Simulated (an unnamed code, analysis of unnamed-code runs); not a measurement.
# ScOF (P2_1/c): Cs_Sc, q = −1, part 2 of 2

One charge state (−1) of a substitutional impurity in ScOF (P2_1/c), run in a cell of 48 host atoms with 1 Sc taken out and 1 Cs put in.

unnamed code; plane-wave PAW DFT, PBEsol; relaxation and single points of a defect supercell at fixed charge in a uniform background.

So far: The structure; Relaxing the atoms, PBEsol.

**3. Levels and charges at this geometry**

Level of this step: plane-wave PAW DFT, PBEsol; single point of a charged defect supercell on the structure relaxed with PBEsol (unnamed code).

This run also reports how far each state near the gap is spread, and the spin density at the nuclei.

qm1_M1.point/input.yaml reads:

```yaml
crystal:
  checkpoint: "../qm1_M1.relax_smeared.run"
  host: checkpoint
total_charge: -1
basis:
  ecutwfc: 420
  xc_grid: 2
hamiltonian:
  xc: pbesol
kpoints:
  mp_grid: { grid: [1, 1, 1] }
magnetization:
  spin_polarized: true
  initial_magnetization: 1
  spin_locking: { lock_magnetization: hard }
scf:
  occupations: { method: fermi_dirac, width: 0.01 }
  max_iter: 60
output:
  forces: true
  eigenvalues: true
  charged_corrections:
    epsilon: [[3.33, 0.0, -0.09], [0.0, 4.06, 0.0], [-0.09, 0.0, 3.96]]
    static_epsilon: [[9.23, 0.0, -0.78], [0.0, 15.47, 0.0], [-0.78, 0.0, 14.34]]
    defect_position: [0.619877, 0.51003, 0.417661]
  eigenstates: { localisation: true }
  populations: true
  efg: {}
  band_densities: [{ bands: [v1, v1] }, { bands: [c1, c1] }]
  write_density: true
  write_potential: true
  volumetric_format: npy
checkpoint:
  read: "../qm1_M1.relax_smeared.run"
  write: "../qm1_M1.point.run"
  compress: false
  write_wavefunctions: false
  write_every: 100000
```

Command:

```
$ dft run input.yaml --threads 4 --pin off --max-ram 7536MiB --backend cpu --events-out ev --progress --plain --runs-dir out
```

Numbers of over 12 decimals in the logs are rounded to 6 here.

What it wrote:

```text
[...]
crystal.checkpoint: the structure is that of <dir>, a `relax` run, at its step 15: its result, under pbesol at a charge of -1 e; 48 atoms read, 0 with a starting moment; crystal.structure_sha256 for this input is
Cs: output.efg is read without spin–orbit coupling, which moves field gradients at and beside such atoms by some per cent and up to a factor of two; PAW files take it under magnetization.noncollinear and magnetization.spin_orbit
[...]
Crystal: 48 atoms, lattice volume = 542.398 Å³
Basis set: ecut = 420 eV, 10587 PW (Γ), exchange–correlation on 128×120×128 points (8 copies of the dense FFT grid, shifted against one another)
Bands: 240, of which v1, the nominal top of the filled ones, is band 192 counted from 1 (191 counted from 0)
Symmetry: 1 space group operations
[...]
k-points: 1
[...]
Stability of the state it starts from, as read at its close in the collinear treatment: not read negative (Ritz values of 1 − χ₀K, real part plus size of imaginary part, from 1.1 to 1.3, by its mixing steps under no symmetry); [...]
Starting moments: Σ|m| = 1 μB on 48 of 48 sites; this step starts from the density that it was given
[...]
SCF iter   1: F=—  HF=-59114.648865 eV  |F-HF|=—  |Δ(HF+E_count)|=         —  Δρ=4.18e-7 (↑6.46e-8 ↓4.18e-7)  dr2=1.33e-9  dr2_m=2.31e-10  M=1.000 μB ∫|m|=1.151 μB  β_m=0.30  ethr=1.09e-12  ⟨swp⟩=7.0  Hψ=1244  notcnv=0
[...]
spin=Collinear: Resta preconditioning applied to the charge; magnetization (m = ρ↑ − ρ↓) channel mixes plain (no charge-response kernel on spin).
SCF iter   2: F=-59114.648865 eV  HF=-59114.648865 eV  |F-HF|=3.93e-9  |Δ(HF+E_count)|=  1.24e-10  Δρ=7.10e-7 (↑1.15e-7 ↓7.10e-7)  dr2=4.50e-9  dr2_m=4.90e-10  M=1.000 μB ∫|m|=1.151 μB  ethr=1.00e-12  ⟨swp⟩=7.0  Hψ=1815  notcnv=0
SCF 1 converged in 2 iterations: F = -59114.648865 eV  dr2 = 4.50e-9
[...]
SCF converged after 2 iterations
[...]
Magnetization: 1.0000 μB (192.0000 up, 191.0000 down)
Absolute magnetization: 1.1564 μB (∫|ρ↑−ρ↓|, with the PAW one-centre terms)
[...]
Per-site moments (μB) at R_I (Å): [(-0.00352422, 0.833863), (-0.000763668, 0.832329), (-0.00105443, 0.852792), [... 45 left out ...]
Free energy (F): -59114.648865 eV
[...]
Internal energy: -59114.648202 eV  (E = F + TS)
E sigma→0 (E₀):  -59114.648534 eV
Entropy (-TS):   -0.000663 eV (-0.014 meV/atom)
Fermi energy:    7.985398 (↑ 10.080361, ↓ 7.985398) eV
[...]
--- Forces (eV/Å), atoms counted from 1 ---
  atom   1  Sc    -0.00056820     0.00056869    -0.00089382
  atom   2  Sc    -0.00132476    -0.00005675    -0.00300258
  [... 9 atoms left out ...]
  atom  12  Cs     0.00016429    -0.00068773     0.00362172
  [... 3 atoms left out ...]
  atom  16  Sc    -0.00004664     0.00324133    -0.00291931
  [... 3 atoms left out ...]
  atom  20  O     -0.00176620    -0.00076310    -0.00043957
  atom  21  O      0.00232777    -0.00026068    -0.00017268
  [... 6 atoms left out ...]
  atom  28  O      0.00108701    -0.00009752    -0.00033124
  [... 3 atoms left out ...]
  atom  32  O     -0.00111939     0.00110657     0.00135974
  atom  33  F     -0.00023755     0.00034315    -0.00051754
  [... 5 atoms left out ...]
  atom  39  F     -0.00038230    -0.00002761     0.00006417
  [... 3 atoms left out ...]
  atom  43  F      0.00056225    -0.00101727    -0.00274539
  [... 5 atoms left out ...]
  max |Σ_I F_I| component: 9.03e-6 eV/Å
--- PAW observables at the nuclei: V_zz in 10²¹ V/m², potentials from the cell's mean, atoms counted from 1 ---
  atom   1  Sc V_zz =    -3.443706   η = 0.9406   by run symmetry: allowed
            electrostatic potential = -2369.609957 V   contact ρ = 48427.958250 e/Å³   contact ρ_s (e/Å³): all electrons -0.038629, valence -0.043849
  [... 20 lines on atoms farther from the defect left out ...]
  atom  12  Cs V_zz =   -16.625473   η = 0.9181   by run symmetry: allowed
[...]
atom  16  Sc V_zz =    +3.489495   η = 0.6603   by run symmetry: allowed
[...]
atom  20  O  V_zz =    -2.440570   η = 0.7288   by run symmetry: allowed
[...]
atom  21  O  V_zz =    +3.227944   η = 0.2547   by run symmetry: allowed
[...]
atom  28  O  V_zz =    +5.550911   η = 0.1542   by run symmetry: allowed
[...]
atom  32  O  V_zz =    +3.448813   η = 0.2271   by run symmetry: allowed
[...]
atom  33  F  V_zz =    -3.423746   η = 0.7302   by run symmetry: allowed
[...]
atom  39  F  V_zz =    +4.450779   η = 0.6887   by run symmetry: allowed
[...]
atom  43  F  V_zz =    +6.763900   η = 0.2920   by run symmetry: allowed
[...]
F Makov-Payne    = n/a  (the rows are of the electrons' constant alone; dft place-levels tells what screens the charge)
[...]
--- Band table (eV) ---
[...]
--- Löwdin populations: 48 sites ---
  site symbol       q [e]    m [muB]
     0     Sc      9.8198    -0.0095
     1     Sc      9.8541    -0.0021
  [... 9 atoms left out ...]
    11     Cs      7.9837     0.0610
  [... 3 atoms left out ...]
    15     Sc      9.8216    -0.0035
  [... 3 atoms left out ...]
    19      O      6.6961     0.0325
    20      O      6.6631     0.1253
  [... 6 atoms left out ...]
    27      O      6.6520     0.2667
  [... 3 atoms left out ...]
    31      O      6.6506     0.1607
    32      F      7.5293     0.0029
  [... 5 atoms left out ...]
    38      F      7.4916     0.0175
  [... 3 atoms left out ...]
    42      F      7.5061     0.0052
  [... 5 atoms left out ...]
  spilling = 0.003085 (of n_electrons = 383.000000)
--- Band densities, each state counted as filled ---
  window                                       electrons  max residual (eV)  cut levels
  bands: [v1, v1]                    1.000000 + 1.000000             4.7e-7           0
  bands: [c1, c1]                    1.000000 + 1.000000             2.9e-6           0
```

Elapsed: 14 s, on 4 threads of Arm Neoverse V1, shared host; peak memory 1.1 GiB; 48 s of CPU time.

From eigenstates.tsv, first k-point; energies on the run's zero. The participation number counts the atoms that a state is spread over, of 48; bands count from 0.

```tsv
spin	band	energy (eV)	occupation	participation	largest share on	share
down	185	7.397	1.00	16.7	O22	0.10
down	186	7.482	1.00	12.2	O19	0.16
down	187	7.547	1.00	16.1	O17	0.13
down	188	7.624	1.00	17.3	O22	0.10
down	189	7.807	1.00	11.8	O21	0.19
down	190	7.933	0.99	6.4	O20	0.31
down	191	8.038	0.01	9.8	O28	0.22
down	192	12.337	0.00	16.3	Sc2	0.14
down	193	12.391	0.00	15.2	Sc2	0.16
down	194	12.516	0.00	22.0	Sc13	0.10
down	195	12.610	0.00	19.5	Sc10	0.10
up	186	7.450	1.00	11.2	O19	0.19
up	187	7.497	1.00	15.3	O31	0.12
up	188	7.574	1.00	17.1	O22	0.10
up	189	7.611	1.00	15.8	O25	0.11
up	190	7.708	1.00	11.5	O21	0.17
up	191	7.829	1.00	5.6	O20	0.36
up	192	12.332	0.00	16.4	Sc2	0.14
up	193	12.387	0.00	15.4	Sc2	0.16
up	194	12.514	0.00	21.9	Sc13	0.10
up	195	12.607	0.00	19.6	Sc10	0.10
up	196	12.659	0.00	19.2	Sc3	0.11
```

Under PBEsol at the zone centre alone, the highest filled state is spin down, spread over 6 of 48 atoms, and the lowest empty one, 0.10 eV above it, is spin down, spread over 10 of 48 atoms.

Valence electrons by atom (Löwdin), nearest atoms first, with the excess over far atoms of the same element, which can also hold differences between inequivalent host sites (the log counts sites from 0):

```tsv
atom	distance from the centre (Å)	electrons	excess
Cs12	0.84	7.984	-
O32	2.17	6.651	-0.015
O21	2.22	6.663	-0.002
O28	2.35	6.652	-0.013
O20	2.39	6.696	0.031
F43	2.60	7.506	0.030
F39	2.67	7.492	0.016
F33	3.03	7.529	0.053
```

The largest moments in the atoms' spheres: O28 0.23, O32 0.13, O21 0.11, O18 0.09, O30 0.06, O23 0.06 μB.

Contact couplings A = (2/3) μ0 ge μB gN μN ρs / (2S h), for each element's most abundant magnetic isotope:

```tsv
atom	isotope	distance from the centre (Å)	contact spin density (e/Å³)	A (MHz)
Cs12	133Cs	0.84	0.769	67.2
F39	19F	2.67	0.0286	17.8
Sc14	45Sc	3.27	-0.0794	-12.8
F43	19F	2.60	0.0159	9.9
O28	17O	2.35	0.105	-9.4
F47	19F	4.17	0.0147	9.2
Sc10	45Sc	5.11	-0.0439	-7.1
Sc16	45Sc	3.17	-0.0409	-6.6
Sc8	45Sc	3.96	-0.0404	-6.5
Sc1	45Sc	3.14	-0.0386	-6.2
```

Spin density in the ac plane at fractional y = 0.510, through the centre, with atoms of Sc and Cs and O and F within 0.45 Å of it.

Ten even steps from '_' (0.00 e/Å³) to '@' (0.26 e/Å³), each cell a mean:
```
______________________________________________________
______________________________________________________
______________________________________________......__
____________________________________________::==..____
____________________________________________....______
______________________________________________________
________________________________..==--________________
________________________________==@@--________________
________________________________==**..________________
______________________________::**==__________________
______________________________....____________________
______________________________________________________
______________________________________________________
______________________::..____________________________
________________..::--==..____________________________
________________==%%::..______________________________
________________::::__________....____________________
________________________________..____________________
________..____________________________________________
______::==..__________________________________________
____..::..____________________________________________
__..==--______________________________________________
____..________________________________________________
______________________________________________________
```
Columns run along a (9.5 Å), rows up along c (9.5 Å). Atoms in or near the plane, at fractional coordinates: Sc at (0.39, 0.58), Sc at (0.88, 0.08), Sc at (0.12, 0.92), Cs at (0.63, 0.33), O at (0.36, 0.35), O at (0.87, 0.85), O at (0.13, 0.15), O at (0.64, 0.66), F at (0.34, 0.93), F at (0.90, 0.51), F at (0.19, 0.57), F at (0.66, 0.07).

Valence density in the ac plane at fractional y = 0.510, through the centre, with atoms of Sc and Cs and O and F within 0.45 Å of it. It is the smooth field of the valence electrons, not physical close to the nuclei.

Ten even steps from '0' (0.02 × 1e0 e/Å³) to '9' (9.81 × 1e0 e/Å³), each cell a mean:
```
001452001672000000000000000
015762002641000000000001220
025641001100000000000013531
012200000000000000000014410
000000000000000000000011100
000000000000000000000000000
000000000000000001100000000
000000000001100135310000000
000000000145310256200000000
000011100367400122000000021
000154101464100000000000353
000242000121000000000001441
000110000000000000000000100
000000000121000001110000000
000000001453100010010000000
000000002552000010010000000
000000001210000011100000000
000000000000000000000000000
000010000000000000000000000
001441000000000000000000110
014641000000000000000003541
013410000000000014410026751
001000000000000149510035520
000010000121000145100011100
```
Columns run along a (9.5 Å), rows up along c (9.5 Å). Atoms in or near the plane, at fractional coordinates: Sc at (0.39, 0.58), Sc at (0.88, 0.08), Sc at (0.12, 0.92), Cs at (0.63, 0.33), O at (0.36, 0.35), O at (0.87, 0.85), O at (0.13, 0.15), O at (0.64, 0.66), F at (0.34, 0.93), F at (0.90, 0.51), F at (0.19, 0.57), F at (0.66, 0.07).

Electrostatic potential energy in the ac plane at fractional y = 0.510, through the centre, with atoms of Sc and Cs and O and F within 0.45 Å of it. With pseudopotentials it is smooth inside the atoms' cores, unlike the true potential.

Ten even steps from '0' (-42 eV) to '9' (14 eV), each cell a mean:
```
974103686214999988999878889
840003784137999999999997458
730015897689999999999972137
753368999999999999999951258
877789999999999999999976799
999999999999999999999999999
999999999988889986689999999
999999999865568730279999999
999999998510158410499999999
999976886100168635999999856
999622685000489999999998323
998425886445799999999997337
999889988788999998667898789
999999999755899865445899999
999999997203898655545899999
999999995115997555546899999
999999996469997545468999999
999999999999998655689999999
899878999999999888999999888
886226999999999999999986546
762017999999999999899862004
862259999999999973268730004
987788899999999820278620037
997655789746999732698754578
```
Columns run along a (9.5 Å; values clipped at the 3rd and 97th percentile), rows up along c (9.5 Å). Atoms in or near the plane, at fractional coordinates: Sc at (0.39, 0.58), Sc at (0.88, 0.08), Sc at (0.12, 0.92), Cs at (0.63, 0.33), O at (0.36, 0.35), O at (0.87, 0.85), O at (0.13, 0.15), O at (0.64, 0.66), F at (0.34, 0.93), F at (0.90, 0.51), F at (0.19, 0.57), F at (0.66, 0.07).

**4. What came out**

```json
{
  "charge": "−1",
  "total moment": "1.00 μB, locked in the input",
  "energy gained in the first finished relaxation of this state as set up": "7.34 eV, from the randomly displaced start",
  "largest displacement from the ideal sites": "1.33 Å",
  "neighbours of Cs12": "F 2.46, O 2.47, F 2.58, F 2.68, O 2.72, O 2.77 Å",
  "move of Cs12 off its site": "0.84 Å",
  "highest filled state at the first k-point": "spin down, spread over 6 of 48 atoms",
  "lowest empty state at the first k-point": "0.10 eV above it, spin down, spread over 10 of 48 atoms",
  "largest moment in an atom's sphere": "0.23 μB on O28",
  "largest contact hyperfine coupling": "67 MHz (133Cs, Cs12)"
}
```

**Reading.** At charge −1 the cell relaxes by 7.34 eV from its start (a figure that depends in part on that start) in its first finished relaxation; after the last one (PBEsol) atoms stand up to 1.33 Å from the ideal sites; at the first k-point the highest filled state is spread over 6 of 48 atoms and the lowest empty one lies 0.10 eV above it. The energy fell by 7.339 eV from the randomly displaced start; against the sites as typed, F33 ends farthest off, by 1.33 Å, once the mean shift is taken out. Cs12 ends 0.84 Å from where it was put, so the defect's name tells the start alone. Limits: sampling at the zone centre alone can move energies of charged and open-shell states by tenths of an eV or more in cells of this size; the images are only 8.4 Å apart; PBEsol makes the gap too small and tends to spread out bound carriers; spin–orbit coupling, which can matter with heavy atoms, is left out.

[Logs are printed without paths, hosts, clocks, repeated set-up lines and the standing remarks that a program may print on its own settings, such as how far it seeks lower states.]

[Hosts, paths, dates, database ids (printed as entryN), source tags and the programs' standing remarks are cut or masked in the printed files.]

[A defect's name tells the site on which it was built; relaxed atoms can leave that site.]

[For some hosts the program warned that the k-mesh of the response run may be too coarse for force constants and the static dielectric constant; such warnings are not shown here.]
